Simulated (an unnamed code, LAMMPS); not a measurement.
## Liquid K(F,Br) at 1400 K (108 atoms): a reference run and its variants

Density of this cell: 1.74 g/cm³. The cell holds 108 atoms: 54 K, 38 F and 16 Br. Cell: a = 15.770 Å, b = 15.770 Å, c = 15.770 Å, α = 90.0°, β = 90.0°, γ = 90.0°. 108 atoms (54 K, 38 F, 16 Br) placed at random at 1.74 g/cm³, melted at 1800 K for 10 ps at fixed volume with the Lennard-Jones and Coulomb ion parameters for SPC/E (Joung and Cheatham, J. Phys. Chem. B 112, 9020 (2008)), full charges. Snapshot at the end of a hold of 20 ps at 1400 K and fixed volume.

Geometry: as built.

Reference run: Kohn-Sham DFT, PBE, PAW (set soft_2), plane waves (unnamed code), cutoff 420 eV, Γ point, fermi-dirac smearing of 0.121 eV.

| Property | Result |
| --- | --- |
| r.m.s. force component | 0.3005 eV/Å |
| pressure | -1.38 GPa |
| gap (highest filled to lowest empty level) | 2.402 eV |
| SCF cycles | 10 |
| time | 41 s on 8 threads of Intel Xeon Platinum 8259CL at 2.50GHz (Skylake/Cascade Lake), shared host |

**Question.** The same geometry is run again with each of these changes. How far do the results move, and how long does each run take?
- functional revPBE
- spin polarised
- functional BLYP
- cutoff 200 eV
- dispersion D3(BJ)+ATM
- support functions low
- basis.xc_grid = 2

Differences are against the plane-wave reference (Kohn-Sham DFT, PBE, PAW (set soft_2), plane waves), whose r.m.s. force component is 0.300 eV/Å. Energies are set beside the reference only for runs with its functional, potentials and electron count. The program adds a Pulay correction for the finite basis to its stress, so pressure follows the cutoff otherwise than in a code without one. Times are for 8 threads of Intel Xeon Platinum 8259CL at 2.50GHz (Skylake/Cascade Lake), shared host. The reference's time includes ELF and grids, which some other runs skip.

```
                  run  Δ force, r.m.s. (meV/Å)  share of r.m.s. force (%)  Δ energy (meV/atom)  Δ pressure (GPa)  Δ gap (eV)  cycles     time  host memory (GiB)
            reference                        -                          -                    -                 -           -      10     41 s                5.4
    functional revPBE                     38.7                       12.9                    -             0.831       0.136      10     38 s                5.4
     spin polarised §                    0.006                      0.002                    0                 0      1.0e-4      16     70 s                8.8
      functional BLYP                     20.2                       6.72                    -             0.394       0.103      10     37 s                5.4
        cutoff 200 eV                     56.9                       18.9                 4302            0.0235       0.141      11     17 s                2.2
dispersion D3(BJ)+ATM                     4.91                       1.64                    -            -0.472           0      10     37 s                5.4
support functions low                    0.597                      0.199                -2.67            6.0e-4     -0.0023      19  3.2 min                7.9
    basis.xc_grid = 2                        0                     1.0e-4                    0                 0           0      10     36 s                5.4
```

§ No starting moments were typed, so this run doesn't test for magnetism.

Basis.xc_grid = 2 had no effect here: forces stay within 0.002 meV/Å and the energy within 0.002 meV/atom. Among the changes of functional, dispersion, potentials or spin set against this reference that can be judged, functional revPBE moves the forces most, by 39 meV/Å r.m.s. (13 %). Left aside, for changing more than the model or being in doubt: spin polarised (0.006 meV/Å). Among numerical settings that move the forces the force difference runs from 0.60 meV/Å (support functions low) to 57 meV/Å (cutoff 200 eV). At 108 atoms the run with support functions low takes roughly 4.7 times the time of plane waves (whose run also made extra analyses, so the like-for-like ratio is larger), in 19 SCF cycles against 10. Differences between support functions and plane waves include what basis error the plane-wave run still has. 

[Logs are printed without paths, hosts, clocks, repeated set-up lines and the standing remarks that a program may print on its own settings, such as how far it seeks lower states.]

[Hosts, paths, dates, database ids (printed as entryN), source tags and the programs' standing remarks are cut or masked in the printed files.]
